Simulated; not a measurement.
# TiTe2 (model structure) sheet: optical absorption

A sheet has no bulk dielectric constant, so the results for TiTe2 (model structure) are given per area. The structure is a model built here, which may or may not match a known phase.

Program: an electronic-structure code. Level of theory: DFT, PBE, plane-wave PAW, default files, scalar-relativistic, independent-particle optical response without local fields. Results are calculated unless marked as measured.

## (1) Starting point

The cell holds 3 atoms: 2 Te and 1 Ti. Cell: a = 3.822 Å, b = 3.822 Å, c = 30.425 Å, α = 90.0°, β = 90.0°, γ = 120.0°. All Se replaced by Te in a single layer of TiSe2. Vacuum lies along c. The height across the vacuum is the one that the program set for its solve, not the one typed.

## (2) Relaxation

Spectra hang on bond lengths, so the cell is first brought to its minimum.

This step: DFT, PBE, plane-wave PAW, default files, scalar-relativistic, relaxation.

input.yaml reads:

```yaml
crystal:
  lattice:
    - [3.822416, 0.0, 0.0]
    - [-1.911208, 3.31030936, 0.0]
    - [0.0, 0.0, 19.0644416]
  atoms:
    - { symbol: Te, position: [0.0, 0.0, 0.58688063] }
    - { symbol: Te, position: [0.66666667, 0.33333333, 0.41311937] }
    - { symbol: Ti, position: [0.33333333, 0.66666667, 0.5] }
  periodic: [true, true, false]
kpoints:
  mp_grid: { grid: [8, 8, 1] }
scf:
  occupations: { method: fermi_dirac, width: 0.05 }
hamiltonian:
  xc: pbe
  pseudopotentials: { kind: paw }
output:
  forces: true
  stress: true
relax:
  f_tol: 0.02
  max_steps: 50
  cell: {}
```

The run is started by

```bash
dft run input.yaml --threads 4 --pin off --max-ram 8192MiB --backend cpu --events-out ev --progress --plain --runs-dir out
```

Numbers of over 12 decimals in the logs are rounded to 6 here.

The program printed:

```text
Warning: crystal.periodic: the lattice vector that does not repeat stood 0.000° off the slab's normal, 19.064 Å along it as the deck builds it. The run solves the slab on a vector along the normal, 30.425 Å long, with every atom where it was (on the deck's vector they left 15.75 Å outside them, and the widest stretch free of ions among them is 1.66 Å). A fractional position that the run reports is one of the run's ce [...]
crystal.periodic: the lattice vector that does not repeat stood 0.000° off the slab's normal, 19.064 Å along it as the deck builds it. The run solves the slab on a vector along the normal, 30.425 Å long, with every atom where it was (on the deck's vector they left 15.75 Å outside them, and the widest stretch free of ions among them is 1.66 Å). A fractional position that the run reports is one of the run's cell, which [...]
Engine: dft, x86_64-unknown-linux-gnu
Pseudopotentials: kind: paw
Pseudopotential: Te, paw, valence charge 16, recommended cutoff 420 eV (normal), Te.paw
Pseudopotential: Ti, paw, valence charge 12, recommended cutoff 420 eV (normal), Ti.paw
Functional definition: PBE
  parameter kappa = 0.804
  parameter beta = 0.066725
  exchange = pbe_x(kappa = kappa, mu = beta*pi^2/3)
  correlation = pbe_c(beta = beta)
Crystal: 3 atoms, lattice volume = 384.983 Å³
Basis set: ecut = 420 eV, 7517 PW (Γ), exchange–correlation on 54×54×432 points (8 copies of the dense FFT grid, shifted against one another)
Bands: 27, of which v1, the nominal top of the filled ones, is band 22 counted from 1 (21 counted from 0)
Symmetry: 12 space group operations
Space group: P-3m1 (ITA 164), of the structure as read, at distance tolerance 7.3e-5 Å
k-points: 10 of 64
Non-local potential: Te, projectors of the file, l = 0: 2, l = 1: 2, l = 2: 2, l = 3: 2
Non-local potential: Ti, projectors of the file, l = 0: 3, l = 1: 2, l = 2: 3, l = 3: 1
PAW form: soft (Blöchl's): semilocal exchange-correlation on the pseudo side does not see the compensation charge
PAW one-centre angular grid: Te, 590 points (default); XC on 64 Gauss nodes
PAW one-centre angular grid: Ti, 590 points (default); XC on 64 Gauss nodes
Initial density: superposition of atomic densities (neutral atoms: chi_scale 0, normalization atom), corrected by the library's trained network
Initial wavefunctions: pseudopotential atomic-orbital guess
Functional: x = pbe(κ = 0.804, μ = 0.219515), c = pbe(β = 0.066725)
SCF iter   1: F=—  HF=-16461.629348 eV  |F-HF|=—  |Δ(HF+E_count)|=         —  Δρ=2.46e-3  dr2=5.23e-2  ethr=1.77e-3  ⟨swp⟩=12.8  Hψ=1683  notcnv=0
preconditioner: auto → LDOS  [metal: Δε(μ)=0.120 eV  Ē_g=6.157 eV  σ=0.050 eV  W_gap=0.45  n_scr=24 (ndim 8)  ℏωp=7.6 eV  f_vac=0.756  D(μ)=1.45/eV (n_scr^D=6)  β→1.0]
SCF iter   2: F=—  HF=-16461.628665 eV  |F-HF|=—  |Δ(HF+E_count)|=   6.83e-4  Δρ=2.73e-3  dr2=6.76e-2  ethr=1.19e-4  ⟨swp⟩=4.2  Hψ=740  notcnv=0
SCF iter   3: F=—  HF=-16461.622518 eV  |F-HF|=—  |Δ(HF+E_count)|=   6.15e-3  Δρ=3.35e-4  dr2=1.05e-3  ethr=1.19e-4  ⟨swp⟩=2.4  Hψ=353  notcnv=0
SCF iter   4: F=—  HF=-16461.622476 eV  |F-HF|=—  |Δ(HF+E_count)|=   4.25e-5  Δρ=1.08e-4  dr2=5.26e-5  ethr=2.38e-6  ⟨swp⟩=3.7  Hψ=575  notcnv=0
SCF iter   5: F=—  HF=-16461.622520 eV  |F-HF|=—  |Δ(HF+E_count)|=   4.37e-5  Δρ=3.06e-5  dr2=5.69e-6  ethr=1.19e-7  ⟨swp⟩=3.0  Hψ=561  notcnv=0
SCF iter   6: F=—  HF=-16461.622521 eV  |F-HF|=—  |Δ(HF+E_count)|=   1.14e-6  Δρ=9.24e-6  dr2=5.33e-7  ethr=1.29e-8  ⟨swp⟩=3.0  Hψ=576  notcnv=0
SCF iter   7: F=-16461.622521 eV  HF=-16461.622521 eV  |F-HF|=9.69e-8  |Δ(HF+E_count)|=   4.68e-7  Δρ=3.00e-6  dr2=4.29e-8  ethr=2.27e-10  ⟨swp⟩=7.9  Hψ=1274  notcnv=0
SCF 1 converged in 7 iterations: F = -16461.622521 eV  dr2 = 4.29e-8
  greatest PAW one-centre occupation: 0.999 electrons in one spin orbital (limit 2), on the Ti atom at site 2 (counted from 0), in its partial waves of l = 0
relax step   1: F+E_penalty+E_count = -16461.62252137 eV  Δ(F+E_penalty+E_count) = +0.000e0 eV  max|allowed force component| = 4.467e-1 eV/Å  Δτ_max = 0.0000 Å  P = +0.172 N/m  Ω = 384.983 Å³  fix = [c, alpha, beta]  reactions: c +0.000 N/m  (7 SCF iters, dr2 threshold 1.00e-7 eV, accepted)
Crystal: 3 atoms, lattice volume = 374.538 Å³
Basis set: ecut = 420 eV, 7361 PW (Γ), exchange–correlation on 54×54×432 points (8 copies of the dense FFT grid, shifted against one another)
Initial density: handed on by an earlier stage of this run
Initial wavefunctions: those handed on with the density
iter 1 solved again at ethr=2.29e-4 eV; its pass at ethr=3.10e-3 eV (dr2=1.01e-1 eV) is discarded
SCF iter   1: F=—  HF=-16461.606216 eV  |F-HF|=—  |Δ(HF+E_count)|=         —  Δρ=3.99e-3  dr2=1.00e-1  ethr=2.29e-4  ⟨swp⟩=2.0  Hψ=1955  notcnv=0
preconditioner: auto → LDOS  [insulator: Δε(μ)=0.143 eV  Ē_g=5.979 eV  σ=0.050 eV  W_gap=0.59  n_scr=18 (ndim 8)  ℏωp=7.7 eV  f_vac=0.742  D(μ)=1.39/eV (n_scr^D=6)  ε∞_Penn≈2.6  β→1.0]
SCF iter   2: F=—  HF=-16461.608947 eV  |F-HF|=—  |Δ(HF+E_count)|=   2.73e-3  Δρ=3.60e-3  dr2=1.36e-1  ethr=2.28e-4  ⟨swp⟩=3.2  Hψ=460  notcnv=0
SCF iter   3: F=—  HF=-16461.599235 eV  |F-HF|=—  |Δ(HF+E_count)|=   9.71e-3  Δρ=1.08e-3  dr2=1.48e-2  ethr=2.28e-4  ⟨swp⟩=3.0  Hψ=451  notcnv=0
SCF iter   4: F=—  HF=-16461.597970 eV  |F-HF|=—  |Δ(HF+E_count)|=   1.27e-3  Δρ=2.80e-4  dr2=3.88e-4  ethr=3.36e-5  ⟨swp⟩=2.6  Hψ=378  notcnv=0
SCF iter   5: F=—  HF=-16461.597839 eV  |F-HF|=—  |Δ(HF+E_count)|=   1.31e-4  Δρ=5.17e-5  dr2=1.59e-5  ethr=8.81e-7  ⟨swp⟩=3.3  Hψ=562  notcnv=0
SCF iter   6: F=—  HF=-16461.597919 eV  |F-HF|=—  |Δ(HF+E_count)|=   7.95e-5  Δρ=2.20e-5  dr2=1.22e-6  ethr=3.60e-8  ⟨swp⟩=3.2  Hψ=526  notcnv=0
SCF iter   7: F=-16461.597923 eV  HF=-16461.597923 eV  |F-HF|=9.86e-8  |Δ(HF+E_count)|=   3.93e-6  Δρ=2.87e-6  dr2=2.21e-8  ethr=6.82e-10  ⟨swp⟩=6.8  Hψ=1154  notcnv=0
SCF 2 converged in 7 iterations: F = -16461.597923 eV  dr2 = 2.21e-8
relax step   2: F+E_penalty+E_count = -16461.59792287 eV  Δ(F+E_penalty+E_count) = +2.460e-2 eV  max|allowed force component| = 6.866e-1 eV/Å  Δτ_max = 0.1707 Å  P = -1.784 N/m  Ω = 374.538 Å³  energy of the carried Pulay correction = +3.285e-4 eV  fix = [c, alpha, beta]  (7 SCF iters, dr2 threshold 3.00e-7 eV, rejected (line search))
Crystal: 3 atoms, lattice volume = 376.234 Å³
iter 1 solved again at ethr=1.04e-4 eV; its pass at ethr=3.10e-3 eV (dr2=4.59e-2 eV) is discarded
SCF iter   1: F=—  HF=-16461.663734 eV  |F-HF|=—  |Δ(HF+E_count)|=         —  Δρ=2.56e-3  dr2=5.28e-2  ethr=1.04e-4  ⟨swp⟩=2.0  Hψ=1718  notcnv=0
preconditioner: auto → LDOS  [metal: Δε(μ)=0.039 eV  Ē_g=5.998 eV  σ=0.050 eV  W_gap=0.19  n_scr=18 (ndim 8)  ℏωp=7.7 eV  f_vac=0.751  D(μ)=2.13/eV (n_scr^D=8)  β→1.0]
SCF iter   2: F=—  HF=-16461.660156 eV  |F-HF|=—  |Δ(HF+E_count)|=   3.58e-3  Δρ=1.40e-3  dr2=1.91e-2  ethr=1.04e-4  ⟨swp⟩=2.5  Hψ=399  notcnv=0
SCF iter   3: F=—  HF=-16461.658975 eV  |F-HF|=—  |Δ(HF+E_count)|=   1.18e-3  Δρ=3.00e-4  dr2=1.24e-3  ethr=4.34e-5  ⟨swp⟩=2.8  Hψ=433  notcnv=0
SCF iter   4: F=—  HF=-16461.658877 eV  |F-HF|=—  |Δ(HF+E_count)|=   9.74e-5  Δρ=1.23e-4  dr2=1.26e-4  ethr=2.82e-6  ⟨swp⟩=3.2  Hψ=438  notcnv=0
SCF iter   5: F=—  HF=-16461.658849 eV  |F-HF|=—  |Δ(HF+E_count)|=   2.85e-5  Δρ=2.73e-5  dr2=7.24e-6  ethr=2.85e-7  ⟨swp⟩=3.0  Hψ=525  notcnv=0
SCF iter   6: F=—  HF=-16461.658855 eV  |F-HF|=—  |Δ(HF+E_count)|=   6.04e-6  Δρ=8.40e-6  dr2=3.61e-7  ethr=1.64e-8  ⟨swp⟩=3.3  Hψ=499  notcnv=0
SCF iter   7: F=—  HF=-16461.658908 eV  |F-HF|=—  |Δ(HF+E_count)|=   5.31e-5  Δρ=1.80e-6  dr2=1.91e-8  ethr=8.19e-10  ⟨swp⟩=3.6  Hψ=580  notcnv=0
SCF iter   8: F=—  HF=-16461.658908 eV  |F-HF|=—  |Δ(HF+E_count)|=   2.80e-8  Δρ=4.36e-7  dr2=8.16e-10  ethr=4.35e-11  ⟨swp⟩=2.9  Hψ=550  notcnv=0
SCF iter   9: F=—  HF=-16461.658908 eV  |F-HF|=—  |Δ(HF+E_count)|=   7.71e-9  Δρ=1.05e-7  dr2=3.18e-11  ethr=1.85e-12  ⟨swp⟩=3.0  Hψ=548  notcnv=0
SCF iter  10: F=-16461.658908 eV  HF=-16461.658908 eV  |F-HF|=3.64e-12  |Δ(HF+E_count)|=   1.74e-9  Δρ=1.68e-8  dr2=1.80e-12  ethr=1.00e-12  ⟨swp⟩=9.3  Hψ=1506  notcnv=0
SCF 3 converged in 10 iterations: F = -16461.658908 eV  dr2 = 1.80e-12
relax step   3: F+E_penalty+E_count = -16461.65890791 eV  Δ(F+E_penalty+E_count) = -3.639e-2 eV  max|allowed force component| = 3.191e-2 eV/Å  Δτ_max = 0.0810 Å  P = -0.495 N/m  Ω = 376.234 Å³  energy of the carried Pulay correction = +2.746e-4 eV  fix = [c, alpha, beta]  reactions: c -0.000 N/m  (10 SCF iters, accepted)
[...]
relax step   4: F+E_penalty+E_count = -16461.66144293 eV  Δ(F+E_penalty+E_count) = -2.535e-3 eV  max|allowed force component| = 3.128e-2 eV/Å  Δτ_max = 0.0095 Å  P = -0.247 N/m  Ω = 372.301 Å³  energy of the carried Pulay correction = +4.001e-4 eV  fix = [c, alpha, beta]  reactions: c -0.000 N/m  (6 SCF iters, dr2 threshold 3.00e-7 eV, accepted)
[...]
relax step   5: F+E_penalty+E_count = -16461.66209636 eV  Δ(F+E_penalty+E_count) = -6.534e-4 eV  max|allowed force component| = 1.888e-3 eV/Å  Δτ_max = 0.0022 Å  P = -0.012 N/m  Ω = 369.865 Å³  energy of the carried Pulay correction = +4.785e-4 eV  fix = [c, alpha, beta]  reactions: c -0.000 N/m  (7 SCF iters, dr2 threshold 8.59e-8 eV, accepted)
Initial wavefunctions: pseudopotential atomic-orbital guess (no wavefunctions were taken with the density)
iter 1 solved again at ethr=1.26e-6 eV; its pass at ethr=3.10e-3 eV (dr2=5.54e-4 eV) is discarded
SCF iter   1: F=—  HF=-16461.661557 eV  |F-HF|=—  |Δ(HF+E_count)|=         —  Δρ=1.81e-5  dr2=1.74e-7  ethr=1.26e-6  ⟨swp⟩=5.2  Hψ=2643  notcnv=0
eigensolver tolerance schedule: the retry pair's looser diagonalisation over-reported the residual by 3181.22 of it (diagonalisation noise at an unbounded share of the residual, at the tolerance the schedule requests for it); recorded, not acted on — ethr = c·dr2/N_el stays at c = 1.0e-1
preconditioner: auto → LDOS  [metal: Δε(μ)=0.086 eV  Ē_g=6.111 eV  σ=0.050 eV  W_gap=0.40  n_scr=18 (ndim 8)  ℏωp=7.7 eV  f_vac=0.749  D(μ)=1.81/eV (n_scr^D=8)  β→1.0]
SCF iter   2: F=—  HF=-16461.661614 eV  |F-HF|=—  |Δ(HF+E_count)|=   5.72e-5  Δρ=5.20e-6  dr2=8.05e-8  ethr=3.96e-10  ⟨swp⟩=4.8  Hψ=828  notcnv=0
SCF iter   3: F=—  HF=-16461.661614 eV  |F-HF|=—  |Δ(HF+E_count)|=   6.50e-8  Δρ=1.26e-6  dr2=7.50e-9  ethr=1.83e-10  ⟨swp⟩=2.9  Hψ=513  notcnv=0
SCF iter   4: F=—  HF=-16461.661614 eV  |F-HF|=—  |Δ(HF+E_count)|=   2.00e-9  Δρ=4.41e-7  dr2=8.11e-10  ethr=1.71e-11  ⟨swp⟩=3.1  Hψ=568  notcnv=0
SCF iter   5: F=—  HF=-16461.661614 eV  |F-HF|=—  |Δ(HF+E_count)|=   4.00e-9  Δρ=1.06e-7  dr2=5.48e-11  ethr=1.84e-12  ⟨swp⟩=3.3  Hψ=628  notcnv=0
SCF iter   6: F=-16461.661614 eV  HF=-16461.661614 eV  |F-HF|=5.09e-10  |Δ(HF+E_count)|=   1.39e-9  Δρ=4.43e-8  dr2=1.01e-11  ethr=1.00e-12  ⟨swp⟩=9.9  Hψ=1549  notcnv=0
SCF 6 converged in 6 iterations: F = -16461.661614 eV  dr2 = 1.01e-11
relax step   6: F+E_penalty+E_count = -16461.66161386 eV  Δ(F+E_penalty+E_count) = +4.825e-4 eV  max|allowed force component| = 1.772e-3 eV/Å  Δτ_max = 0.0000 Å  P = -0.011 N/m  Ω = 369.865 Å³  fix = [c, alpha, beta]  reactions: c -0.000 N/m  stress off target by 1.09e-2 N/m on what of the cell is left free  SCF on the basis re-selected at this cell (its energy is not comparable with the rows above)  (6 SCF iters)
basis re-selected at this cell: Δ(F+E_penalty+E_count) = +4.825e-4 eV, ΔP = +0.001 N/m vs the last step (what re-selecting the basis moved, of the pressure what is left beyond the Pulay correction that the steps carried, after the strain that the cell walked since its last selection, with what the two solves' SCF thresholds leave and, on support functions, any second-order correction that the steps lacked; it is no m [...]
SCF converged after 6 iterations
Free energy (F): -16461.661614 eV
Harris-Foulkes:  -16461.661614 eV  (|F-HF|=5.09e-10)
Internal energy: -16461.647712 eV  (E = F + TS)
E sigma→0 (E₀):  -16461.654663 eV
Entropy (-TS):   -0.013902 eV (-4.634 meV/atom)
Fermi energy:    -4.874678 eV
--- Per-component energies (eV) ---
  E_band       = -1328.599331
  E_kinetic    = 632.089064
  E_local      = -86803.946281  (includes V_loc(G=0)·N_el)
  E_nonlocal   = -612.131190
  E_hartree    = 43358.177950
  E_xc         = -345.933620
  E_vxc        = -330.029596  (∫ρ·V_xc dr)
  E_paw        = -10372.408473  (= ΣΔE_a)
  E_vpaw       = -930.937275  (= ΣTr[D̂ρ^β])
  E_aug_tail   = -0.000221  (compensation charges beyond the density's cutoff)
  E_ewald      = 37682.505059
  E_smearing   = -0.013902  (= −TS)
  E_closure    = 0.000000  (closes the sum)
  Σ components = -16461.661614   (vs F -16461.661614, Δ=0.00e0)
--- Forces (eV/Å), atoms counted from 1 ---
  atom   1  Te     0.00000000     0.00000000    -0.00177216
  atom   2  Te     0.00000000    -0.00000000     0.00177216
  atom   3  Ti     0.00000000     0.00000000     0.00000000
  max |Σ_I F_I| component: 2.31e-18 eV/Å
--- 2D stress c σ (N/m, compression-positive) ---
       -0.010949      -0.000000       0.000000
       -0.000000      -0.010949      -0.000000
        0.000000      -0.000000      -0.000000
  P = ½ c Tr σ = -0.0109 N/m
--- Relaxed structure (5 steps of the walk, 4 accepted, 1 SCFs on fresh bases) ---
  F+E_penalty+E_count = -16461.66161386 eV   max|allowed force component| = 1.772e-3 eV/Å   (the final SCF, on the basis selected at the relaxed cell)
  cell:  # Å, volume = 369.8651 Å³
    - [3.746613, 0.0, 0]
    - [-1.873306, 3.244662, 0]
    - [0, 0, 30.425323]
  atoms:
    - { symbol: Te, position: [0, 0, 0.370786] }
    - { symbol: Te, position: [0.666667, 0.333333, 0.255812] }
    - { symbol: Ti, position: [0.333333, 0.666667, 0.313299] }
```

Elapsed: 12 s, on 4 threads of Intel Xeon Platinum 8259CL at 2.50GHz (Skylake/Cascade Lake), shared host; peak memory 0.81 GiB; 43 s of CPU time.

With the open boundary the program solves in a cell lengthened to 30.4 Å along the normal; volumes below are of that cell.

The steps of the relaxation:

```
step  energy less that of the first step (eV)  largest force component (eV/Å)  volume (Å³)
   1                                   0.0000                          0.4467       384.98
   2                                   0.0246                          0.6866       374.54
   3                                  -0.0364                          0.0319       376.23
   4                                  -0.0389                          0.0313       372.30
   5                                  -0.0396                          0.0019       369.87
  6*                                  -0.0391                          0.0018       369.87
```

Relaxation steps marked * repeat the geometry before them on a plane-wave basis chosen anew for their cell, so energy and pressure can jump there. Relaxation step 2 was tried and not accepted.

The run keeps the 12 symmetry operations that it works with, so distortions that break them were not tested.

```
cell as run  before  after  change
      a (Å)   3.822  3.747  -2.0 %
      b (Å)   3.822  3.747  -2.0 %
```

The atoms that moved most (Å, along periodic axes as changes of fractional coordinates times the final cell, across vacuum about the mean position):

```
atom     dx     dy      dz  length
 Te1  0.000  0.000   0.093   0.093
 Te2  0.000  0.000  -0.093   0.093
```

The relaxed structure:

```cif
data_structure
_symmetry_space_group_name_H-M 'P 1'
_symmetry_Int_Tables_number 1
_cell_length_a 3.7466
_cell_length_b 3.7466
_cell_length_c 30.4253
_cell_angle_alpha 90.000
_cell_angle_beta 90.000
_cell_angle_gamma 120.000
_cell_volume 369.87
loop_
_atom_site_label
_atom_site_type_symbol
_atom_site_fract_x
_atom_site_fract_y
_atom_site_fract_z
_atom_site_occupancy
Te1 Te 0.00000 0.00000 0.37079 1
Te2 Te 0.66667 0.33333 0.25581 1
Ti3 Ti 0.33333 0.66667 0.31330 1
```

The relaxation ends with a largest force component of 0.0018 eV/Å.

## (3) Ground state and bands

The self-consistent density comes first; it also tells whether there is a gap, which decides the occupations and the need for a Drude term.

This step: DFT, PBE, plane-wave PAW, default files, scalar-relativistic, ground state.

The cell differs from the one that the last finished run ended in (c 30.425 → 18.500 Å).

input.yaml reads:

```yaml
crystal:
  lattice:
    - [3.7466126051, 0.0, 0.0]
    - [-1.8733063026, 3.2446616942, 0.0]
    - [0.0, 0.0, 18.5]
  atoms:
    - { symbol: Te, position: [0.0, 0.0, 0.5945439181] }
    - { symbol: Te, position: [0.6666666667, 0.3333333333, 0.4054560819] }
    - { symbol: Ti, position: [0.3333333333, 0.6666666667, 0.5] }
kpoints:
  mp_grid: { grid: [8, 8, 1] }
  band_path:
    path:
      - [0.0, 0.0, 0.0]
      - [0.5, 0.0, 0.0]
      - [0.33333333, 0.33333333, 0.0]
      - [0.0, 0.0, 0.0]
    npoints: 20
scf:
  occupations: { method: fermi_dirac, width: 0.05 }
  n_extra_bands: 7
hamiltonian:
  xc: pbe
  pseudopotentials: { kind: paw }
output:
  forces: true
  stress: true
  populations: true
  write_bands: true
```

The program printed:

```text
[...]
Crystal: 3 atoms, lattice volume = 224.895 Å³
Basis set: ecut = 420 eV, 4393 PW (Γ), exchange–correlation on 54×54×250 points (8 copies of the dense FFT grid, shifted against one another)
Bands: 29, of which v1, the nominal top of the filled ones, is band 22 counted from 1 (21 counted from 0)
Symmetry: 12 space group operations
[...]
k-points: 10 of 64
[...]
SCF iter   1: F=—  HF=-16461.662769 eV  |F-HF|=—  |Δ(HF+E_count)|=         —  Δρ=2.60e-3  dr2=4.08e-2  ethr=1.77e-3  ⟨swp⟩=8.8  Hψ=1522  notcnv=0
[...]
SCF iter   7: F=-16461.661612 eV  HF=-16461.661612 eV  |F-HF|=4.71e-8  |Δ(HF+E_count)|=   6.76e-8  Δρ=2.76e-6  dr2=2.68e-8  ethr=2.27e-10  ⟨swp⟩=11.5  Hψ=1430  notcnv=0
SCF 1 converged in 7 iterations: F = -16461.661612 eV  dr2 = 2.68e-8
[...]
NSCF: frozen V_eff on 61 k-points
SCF converged after 7 iterations
Free energy (F): -16461.661612 eV
[...]
Internal energy: -16461.647711 eV  (E = F + TS)
E sigma→0 (E₀):  -16461.654661 eV
Entropy (-TS):   -0.013902 eV (-4.634 meV/atom)
Fermi energy:    0.501182 eV
[...]
--- Forces (eV/Å), atoms counted from 1 ---
  atom   1  Te     0.00000000     0.00000000    -0.00180683
  atom   2  Te    -0.00000000     0.00000000     0.00180683
  atom   3  Ti     0.00000000    -0.00000000     0.00000000
  max |Σ_I F_I| component: 2.31e-18 eV/Å
--- Stress (GPa, compression-positive) ---
       -0.006040      -0.000000       0.000000
       -0.000000      -0.006040      -0.000000
        0.000000      -0.000000      -0.004495
  P = ⅓ Tr σ = -0.0055 GPa (-0.055 kbar)
--- Band table (eV; the first three rows and the last of 10) ---
  k-point 0: bands = [... 18 lower, -0.9057, -0.9057, 0.9690, 0.9690, 1.0227, 1.6998, 1.6998, 3.8944, ... 3 higher]
  k-point 1: bands = [... 18 lower, -0.8874, -0.4661, -0.0018, 0.5597, 0.9461, 1.7256, 1.9384, 3.1013, ... 3 higher]
  k-point 2: bands = [... 18 lower, -1.8112, -0.9234, -0.5187, 0.0949, 0.6993, 1.8445, 1.9617, 2.7587, ... 3 higher]
  k-point 9: bands = [... 18 lower, -2.5733, -2.0002, -1.4271, -1.3866, 1.4342, 1.8156, 1.8199, 2.7210, ... 3 higher]
--- Löwdin populations: 3 sites ---
  site symbol       q [e]
     0     Te     16.1739
     1     Te     16.1739
     2     Ti     11.4568
  spilling = 0.004443 (of n_electrons = 44.000000)
```

Elapsed: 3.2 s, on 4 threads; peak memory 0.65 GiB.

The column dr2 measures how far the density is from self-consistency, as an energy; F and HF (Harris–Foulkes) agree once it is small.

Read-outs, printed or worked out from the files:

* free energy: -16461.6616 eV
* Fermi energy: 0.5012 eV
* electrons: 44
* symmetry operations: 12
* gap on the path: 0 eV

There are states at the Fermi level within the smearing, so the occupations stay smeared and the carriers get a Drude term.

Electronic bands along the path, in eV, zero at the Fermi level; # counts the bands kept:

```
  point     #5     #6     #7     #8     #9   #10   #11   #12
      Γ  -1.41  -1.41   0.47   0.47   0.52  1.20  1.20  3.39
halfway  -2.31  -1.43  -1.02  -0.41   0.20  1.34  1.46  2.26
      M  -2.27  -1.75  -1.70  -0.60  -0.10  1.24  1.56  3.00
halfway  -2.39  -2.15  -1.87  -1.80   0.64  1.30  1.45  2.31
      K  -3.58  -2.68  -1.91  -1.91   1.11  1.24  1.24  2.46
halfway  -2.58  -1.60  -1.45  -0.90   0.59  1.14  1.50  2.18
      Γ  -1.41  -1.41   0.47   0.47   0.52  1.20  1.20  3.39
```

(Part 1 of 2 ends here.)

[Logs are printed without paths, hosts, clocks, repeated set-up lines and the standing remarks that a program may print on its own settings, such as how far it seeks lower states.]

[Hosts, paths, dates, database ids (printed as entryN), source tags and the programs' standing remarks are cut or masked in the printed files.]
